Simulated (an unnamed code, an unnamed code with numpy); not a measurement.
# Ca2Ge: gap against pressure, fitted and tested on a withheld row

System: Ca2Ge, 2 Ca and 1 Ge in the cell, space group Fm-3m. Cell as run: a = 4.959, b = 4.959, c = 4.959 Å, angles 60.0, 60.0, 60.0°, 3 atoms. From the study “Ca2Ge: band edges against volume”.

Method: DFT LDA, scalar-relativistic, plane waves, PAW (unnamed code). Settings shared by all rows: cutoff 420 eV, 8×8×8 k-mesh. A parabola through the 4 points from -2.1 to 2.9 GPa with the conduction minimum at X gives a gap of 0.45 eV and a slope of -36 meV/GPa at zero pressure. Semilocal functionals usually give gaps that are too small, and light masses that are too light along with them. Spin–orbit coupling is left out, which can shift and split bands of the heavier elements.

The table, with one value held back:

| pressure (GPa) | gap (eV) |
| --- | --- |
| -2.13 | 0.5303 |
| -1.15 | 0.4922 |
| 1.32 | ? |
| 2.85 | 0.3528 |
| 5.3 | 0.2764 |
| 9.14 | 0.1659 |

Fit the rows given and predict the gap at pressure = 1.32 GPa.

**Law.** While the same band edges bound the gap, it moves smoothly with the deformation; a parabola in x, the pressure holds the slope and its change. In symbols, E_g = c0 + c1 x + c2 x², with gap in eV.

**Fit.** Least squares on 5 rows gives c0 = 0.451136, c1 = -0.035778 and c2 = 5.0291e-4.

| pressure (GPa) | computed | fit | computed − fit |
| --- | --- | --- | --- |
| -2.13 | 0.5303 | 0.52962 | 0.00068 |
| -1.15 | 0.4922 | 0.49295 | -0.00075 |
| 2.85 | 0.3528 | 0.35325 | -0.00045 |
| 5.3 | 0.2764 | 0.27564 | 0.00076 |
| 9.14 | 0.1659 | 0.16614 | -0.00024 |

The slope at x = 0 is -0.0358 eV per GPa.

**Prediction.** At pressure = 1.32 GPa the law predicts 0.40479 eV. The computed value is 0.4039 eV, 0.00089 below the prediction (0.2 % of it). The row lies between fitted rows, so this is an interpolation. The miss is 1.5 times the rms residual of the fit, 0.00061.

Measured cost of this study's runs, whether or not they are used above (unnamed code, LDA, Ca2Ge, 3 atoms, cutoff 420 eV), all on 4 threads of Arm Neoverse V2, shared host:

| run | k-mesh | dense mesh | runs | wall time |
| --- | --- | --- | --- | --- |
| SCF | 4×4×4 | – | 1 | 0.37 s |
| cell relaxation | 8×8×8 | – | 2 | 1.6 to 2.4 s each |
| SCF | 8×8×8 | – | 6 | 0.68 to 0.89 s each |
| SCF, dense-mesh levels and bands, from a saved state | 8×8×8 | 10×10×10 | 5 | 1.7 to 1.9 s each |
| SCF and states at listed k-points, from a saved state | 8×8×8 | – | 6 | 2 to 3.1 s each |
| SCF, dense-mesh levels and bands, from a saved state | 8×8×8 | 12×12×12 | 1 | 1.9 s |

[Hosts, paths, dates, database ids (printed as entryN), source tags and the programs' standing remarks are cut or masked in the printed files.]
